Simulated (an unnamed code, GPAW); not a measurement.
# Te2Pt (model structure): what the settings do to the optical spectrum

How far do the settings move the optical read-outs of Te2Pt (model structure)? The cell was made here by substitution or stacking, whether or not such a phase is known. The cell is first relaxed with the unnamed code.

Calculated with GPAW 26.7.0; DFT, PBE, plane-wave PAW (GPAW data sets), scalar-relativistic, RPA, optical limit.

Most raw output is cut from this account.

## 1. The structure

The cell holds 3 atoms: 1 Pt and 2 Te. Its edges and angles: a = 4.010 Å, b = 4.010 Å, c = 28.893 Å, α = 90.0°, β = 90.0°, γ = 120.0°. All Pd replaced by Pt in a single layer of Te2Pd. Vacuum lies along c. The height across the vacuum is the one that the program set for its solve, not the one typed.

Structure file:

```cif
data_structure
_symmetry_space_group_name_H-M 'P 1'
_symmetry_Int_Tables_number 1
_cell_length_a 4.0102
_cell_length_b 4.0102
_cell_length_c 28.8928
_cell_angle_alpha 90.000
_cell_angle_beta 90.000
_cell_angle_gamma 120.000
_cell_volume 402.40
loop_
_atom_site_label
_atom_site_type_symbol
_atom_site_fract_x
_atom_site_fract_y
_atom_site_fract_z
_atom_site_occupancy
Pt1 Pt 0.33333 0.66667 0.32124 1
Te2 Te 0.00000 0.00000 0.36531 1
Te3 Te 0.66667 0.33333 0.27717 1
```

## 2. Relaxation

The structure was built or cut out here, so it is relaxed before any spectrum is computed.

This step: DFT, PBE, plane-wave PAW, default files, scalar-relativistic, relaxation (unnamed code).

Contents of input.yaml:

```yaml
crystal:
  lattice:
    - [4.0102384325, 2.9e-09, 0.0]
    - [-2.0051192188, 3.4729683564, 0.0]
    - [0.0, 0.0, 18.5631]
  atoms:
    - { symbol: Pt, position: [0.3333333333, 0.6666666667, 0.5] }
    - { symbol: Te, position: [0.0, 0.0, 0.56858834] }
    - { symbol: Te, position: [0.6666666667, 0.3333333333, 0.43141166] }
  periodic: [true, true, false]
kpoints:
  mp_grid: { grid: [7, 7, 1] }
scf:
  occupations: { method: fermi_dirac, width: 0.05 }
hamiltonian:
  xc: pbe
output:
  forces: true
  stress: true
  write_density: true
  write_potential: true
  elf: true
  volumetric_format: npy
relax:
  f_tol: 0.02
  max_steps: 50
  cell: {}
```

The run is started by

```bash
dft run input.yaml --threads 1 --pin off --max-ram 4096MiB --backend cpu --events-out ev --progress --plain --runs-dir out
```

Wall time 32 s (1 thread of Arm Neoverse V1, shared host); peak memory 0.55 GiB.

With the open boundary the program solves in a cell lengthened to 28.9 Å along the normal; volumes below are of that cell.

Relaxation path:

```csv
step,energy less that of the first step (eV),largest force component (eV/Å),volume (Å³)
1,0.0000,1.4455,402.40
2,-0.1026,0.7995,407.13
3,-0.1721,0.0333,406.11
4,-0.1723,0.0043,405.40
5*,-0.1725,0.0043,405.40
```

Relaxation steps marked * repeat the geometry before them on a plane-wave basis chosen anew for their cell, so energy and pressure can jump there.

The run keeps the 12 symmetry operations that it works with, so distortions that break them were not tested.

```csv
cell as run,before,after,change
a (Å),4.010,4.025,+0.4 %
b (Å),4.010,4.025,+0.4 %
```

The atoms that moved most (Å, along periodic axes as changes of fractional coordinates times the final cell, across vacuum about the mean position):

```csv
atom,dx,dy,dz,length
Te2,0.000,0.000,0.115,0.115
Te3,0.000,0.000,-0.115,0.115
```

Final coordinates:

```cif
data_structure
_symmetry_space_group_name_H-M 'P 1'
_symmetry_Int_Tables_number 1
_cell_length_a 4.0251
_cell_length_b 4.0251
_cell_length_c 28.8928
_cell_angle_alpha 90.000
_cell_angle_beta 90.000
_cell_angle_gamma 120.000
_cell_volume 405.40
loop_
_atom_site_label
_atom_site_type_symbol
_atom_site_fract_x
_atom_site_fract_y
_atom_site_fract_z
_atom_site_occupancy
Pt1 Pt 0.33333 0.66667 0.32124 1
Te2 Te 0.00000 0.00000 0.36929 1
Te3 Te 0.66667 0.33333 0.27319 1
```

The relaxation ends with a largest force component of 0.0043 eV/Å.

## 3. Ground state

First the ground state: is it a metal or has it a gap?

This step: DFT, PBE, plane-wave PAW (GPAW data sets), scalar-relativistic, ground state (GPAW 26.7.0).

The cell differs from the one that the last finished run ended in (c 28.893 → 18.563 Å).

Contents of gs.py:

```python
from ase import Atoms
from ase.dft.bandgap import bandgap
from gpaw import GPAW, PW, FermiDirac

atoms = Atoms(['Pt', 'Te', 'Te'],
              cell=[[4.025124031062, 0.000000002922, 0.000000000000],
                    [-2.012562018062, 3.485859662822, 0.000000000000],
                    [0.000000000000, 0.000000000000, 18.563100000000]],
              scaled_positions=[[0.333333333333, 0.666666666667, 0.500000000000],
                                [0.000000000000, 0.000000000000, 0.574781169400],
                                [0.666666666667, 0.333333333333, 0.425218830600]],
              pbc=[True, True, False])
atoms.calc = GPAW(mode=PW(500), xc='PBE', kpts={'size': (7, 7, 1), 'gamma': True},
                  occupations=FermiDirac(0.05), maxiter=150, txt='gs.txt')
print('energy (eV)', atoms.get_potential_energy())
print('Fermi level (eV)', atoms.calc.get_fermi_level())
print('valence electrons', atoms.calc.get_number_of_electrons())
print('gap (eV)', bandgap(atoms.calc, output=None)[0])
print('direct gap (eV)', bandgap(atoms.calc, direct=True, output=None)[0])
atoms.calc.write('gs.gpw')
```

The run is started by

```bash
OMP_NUM_THREADS=1 python gs.py
```

Read-outs, printed or worked out from the files:

* energy: -13.95 eV
* Fermi energy: -0.7508 eV
* gap on the k-mesh: 0.8556 eV
* direct gap on the mesh: 1.370 eV
* electrons: 28

There is a gap, 0.86 eV on this mesh (points off the mesh can give less), so no carriers' term is needed.

## 4. Bands for the response

At the fixed density, many empty bands are solved on the mesh of the response, since the spectrum sums over them.

This step: DFT, PBE, plane-wave PAW (GPAW data sets), scalar-relativistic, bands at fixed density (GPAW 26.7.0).

Contents of nscf.py:

```python
from ase.dft.bandgap import bandgap
from gpaw import GPAW, FermiDirac

calc = GPAW('gs.gpw').fixed_density(kpts={'size': (18, 18, 1), 'gamma': True}, nbands=61, convergence={'bands': 55},
                                    occupations=FermiDirac(0.001), txt='nscf.txt')
print('gap (eV)', bandgap(calc, output=None)[0])
print('direct gap (eV)', bandgap(calc, direct=True, output=None)[0])
print('top band over the Fermi level (eV)', min(calc.get_eigenvalues(kpt=k)[54] for k in range(len(calc.get_ibz_k_points()))) - calc.get_fermi_level())
calc.write('full.gpw', mode='all')
```

The run is started by

```bash
OMP_NUM_THREADS=1 python nscf.py
```

Read-outs, printed or worked out from the files:

| Item | Value |
| --- | --- |
| gap on the k-mesh | 0.7365 eV |
| direct gap on the mesh | 1.022 eV |

## 5. Dielectric function, RPA

Transitions between filled and empty bands, summed over the zone, give the optical response, so mesh, band count and broadening shape it.

The induced potential is part of this response.

This step: DFT, PBE, plane-wave PAW (GPAW data sets), scalar-relativistic, RPA, optical limit (GPAW 26.7.0).

Contents of df.py:

```python
from gpaw.response.df import DielectricFunction

df = DielectricFunction('full.gpw', frequencies={'type': 'nonlinear', 'domega0': 0.03, 'omega2': 8},
                        ecut=30,
                        eta=0.1,
                        nbands=55,
                        truncation='2D',
                        txt='df.txt')
for direction in ['x', 'z']:
    df.get_polarizability(xc='RPA', direction=direction, filename=f'df_{direction}.csv')
```

The run is started by

```bash
OMP_NUM_THREADS=1 python df.py
```

This step gave:

```
static polarisability along x : 10.87 Å
```

The absorbance of the free sheet, E ∥ x has structure finer than the step of the table below, so its rows give means over 0.5 eV, whole bins alone (the curve runs from 0 to 15.0 eV). Peaks (eV: height): 1.45: 12.7, 2.28: 10.5, 3.47: 10.5, 5.17: 16.6, 9.96: 8.59.

Sum at mesh points, not converged in k; values under the direct gap are tails of Lorentzian lines. The absorbance of the free sheet, E ∥ x by photon energy; means over each step:

photon energy (eV), absorbance of the free sheet, E ∥ x (%) and a bar:
```
      0.5        0.2 
      1.0        4.9 ##########
      1.5       11.4 #######################
      2.0        9.5 ###################
      2.5       10.0 ####################
      3.0        8.4 #################
      3.5        8.5 #################
      4.0        5.7 ###########
      4.5        9.1 ###################
      5.0       14.2 #############################
      5.5       14.5 ##############################
      6.0       12.0 #########################
      6.5        7.6 ###############
      7.0        6.0 ############
      7.5        4.6 #########
      8.0        4.6 #########
      8.5        6.0 ############
      9.0        6.5 #############
      9.5        6.9 ##############
     10.0        8.2 #################
     10.5        7.2 ###############
     11.0        7.0 ##############
     11.5        5.8 ############
     12.0        5.3 ###########
     12.5        4.8 #########
     13.0        5.0 ##########
     13.5        5.5 ###########
     14.0        4.9 ##########
     14.5        4.5 #########
```

## 6. Scissors of 0.5 eV

A scissors shift moves all empty bands up rigidly, as a cheap stand-in for the quasiparticle correction.

Changes to df.py since step 5:

```diff
@@ -7,4 +7,5 @@
                         truncation='2D',
+                        eshift=0.5,
                         txt='df.txt')
-for direction in ['x', 'z']:
+for direction in ['x']:
     df.get_polarizability(xc='RPA', direction=direction, filename=f'df_{direction}.csv')
```

The run is started by

```bash
OMP_NUM_THREADS=1 python df.py
```

Numbers from this step:

| Property | Result |
| --- | --- |
| static polarisability along x | 8.635 Å |
| strongest absorbance peak | 5.683 eV |
| peak absorbance | 17.96 % |

The absorbance of the free sheet has structure finer than the step of the table below, so its rows give means over 0.5 eV, whole bins alone (the curve runs from 0 to 15.0 eV). Peaks (eV: height): base run 1.45: 12.7, 2.28: 10.5, 3.47: 10.5, 5.17: 16.6, 9.96: 8.59; scissors of 0.5 eV 1.95: 16.4, 2.78: 12.6, 3.94: 12.0, 5.66: 17.9, 10.52: 9.02.

The runs together. The absorbance of the free sheet by photon energy; means over each step:

```csv
photon energy (eV),base run (%),scissors of 0.5 eV (%)
0.5,0.239,0.0708
1.0,4.91,0.507
1.5,11.4,6.99
2.0,9.47,14.7
2.5,9.95,11.7
3.0,8.38,11.8
3.5,8.50,9.76
4.0,5.67,9.70
4.5,9.11,6.40
5.0,14.2,10.1
5.5,14.5,15.4
6.0,12.0,15.7
6.5,7.61,12.9
7.0,5.95,8.18
7.5,4.58,6.38
8.0,4.61,4.90
8.5,6.01,4.91
9.0,6.47,6.37
9.5,6.94,6.82
10.0,8.19,7.32
10.5,7.22,8.60
11.0,7.01,7.57
11.5,5.76,7.32
12.0,5.31,6.03
12.5,4.76,5.55
13.0,5.00,4.97
13.5,5.50,5.22
14.0,4.87,5.73
14.5,4.50,5.08
```

The static polarisability goes from 10.9 to 8.64 Å.

## 7. Fewer bands

How many empty bands does the window need?

Changes to df.py since step 6:

```diff
@@ -5,5 +5,4 @@
                         eta=0.1,
-                        nbands=55,
+                        nbands=27,
                         truncation='2D',
-                        eshift=0.5,
                         txt='df.txt')
```

The run is started by

```bash
OMP_NUM_THREADS=1 python df.py
```

Numbers from this step:

* static polarisability along x: 10.73 Å

The runs together. Table of absorbance of the free sheet by photon energy; read off at these points:

```csv
photon energy (eV),base run (%),fewer bands (%)
0.00,0,0
0.50,0.182,0.181
1.00,4.39,4.36
1.50,12.0,11.9
1.80,11.5,11.5
2.00,7.87,7.83
2.28,10.5,10.5
2.50,9.23,9.24
3.00,7.73,7.81
3.50,9.94,10.1
4.00,5.75,5.81
4.50,8.77,8.82
5.00,14.4,14.3
5.17,16.6,16.5
5.50,15.3,-
6.00,12.5,-
6.50,7.55,-
7.00,5.98,-
7.50,4.45,-
8.00,4.59,-
8.50,6.17,-
9.00,6.55,-
9.50,6.92,-
10.00,8.57,-
10.50,6.88,-
11.00,7.20,-
11.50,5.79,-
12.00,5.38,-
12.50,4.74,-
13.00,5.00,-
13.50,5.64,-
14.00,4.89,-
14.50,4.37,-
```

The static polarisability goes from 10.9 to 10.7 Å.

## 8. Local-field cutoff, 100 eV

The size of the dielectric matrix is changed.

Contents of df.py:

```python
from gpaw.response.df import DielectricFunction

df = DielectricFunction('full.gpw', frequencies={'type': 'nonlinear', 'domega0': 0.03, 'omega2': 8},
                        ecut=100,
                        eta=0.1,
                        nbands=55,
                        truncation='2D',
                        txt='df.txt')
for direction in ['z']:
    df.get_polarizability(xc='RPA', direction=direction, filename=f'df_{direction}.csv')
```

The run is started by

```bash
OMP_NUM_THREADS=1 python df.py
```

The Im polarisability per area has structure finer than the step of the table below, so its rows give means over 0.5 eV, whole bins alone (the curve runs from 0 to 15.0 eV). Peaks (eV: height): base run 4.84: 0.153, 11.48: 0.341, 12.75: 0.327; local-field cutoff, 100 eV 4.84: 0.152, 11.48: 0.337, 12.75: 0.319.

The runs together. The Im polarisability per area by photon energy; means over each step:

```csv
photon energy (eV),base run (Å),"local-field cutoff, 100 eV (Å)"
0.5,6.5e-4,6.3e-4
1.0,0.00190,0.00182
1.5,0.00845,0.00795
2.0,0.0286,0.0271
2.5,0.0295,0.0290
3.0,0.0314,0.0305
3.5,0.0501,0.0506
4.0,0.0428,0.0430
4.5,0.0796,0.0787
5.0,0.121,0.121
5.5,0.0880,0.0878
6.0,0.110,0.110
6.5,0.122,0.121
7.0,0.121,0.119
7.5,0.136,0.133
8.0,0.125,0.123
8.5,0.145,0.144
9.0,0.168,0.168
9.5,0.186,0.186
10.0,0.191,0.191
10.5,0.209,0.209
11.0,0.266,0.267
11.5,0.319,0.316
12.0,0.285,0.283
12.5,0.287,0.280
13.0,0.293,0.293
13.5,0.236,0.241
14.0,0.261,0.262
14.5,0.322,0.322
```

## 9. Runs side by side

Missteps, static runs and runs along another axis are left out of this table.

The series side by side:

```csv
no.,run,static polarisability along x (Å)
1,"dielectric function, RPA",10.87
2,scissors of 0.5 eV,8.635
3,fewer bands,10.73
```

## 10. Results

| Item | Value |
| --- | --- |
| static polarisability along x | 10.9 Å |

In words: The static polarisability moves most in “scissors of 0.5 eV” (-21 %) and “fewer bands” (-1 %). On the mesh the gap is 0.74 eV and the least direct gap 1.02 eV, so on this mesh the band edges lie at different points. Across the runs of step 9 the static polarisability along x runs from 8.64 Å (scissors of 0.5 eV) to 10.9 Å (dielectric function, RPA). Excitons and phonon-assisted transitions are missing; PBE gaps are as a rule too small, which pulls the onset down and the polarisability up. Spin-orbit coupling is left out although heavy atoms are present. GPAW gives the polarisability directly, with the Coulomb interaction cut off across the sheet. In this version of GPAW the matrix elements of the optical limit are incomplete, which can lower ε − 1 by up to a tenth where first-row anions or d states rule, and shift it by more in d metals. In the base run the sum runs over mesh points 0.10 Å⁻¹ apart with no interpolation, so peaks are partly noise of the mesh; over so small a direct gap single mesh points weigh heavily, so ε∞, n and their changes from run to run can be far off.

[Machine, clock and banner lines and Python warnings are left out of the logs.]

[Logs are printed without paths, hosts, clocks, repeated set-up lines and the standing remarks that a program may print on its own settings, such as how far it seeks lower states.]

[Hosts, paths, dates, database ids (printed as entryN), source tags and the programs' standing remarks are cut or masked in the printed files.]
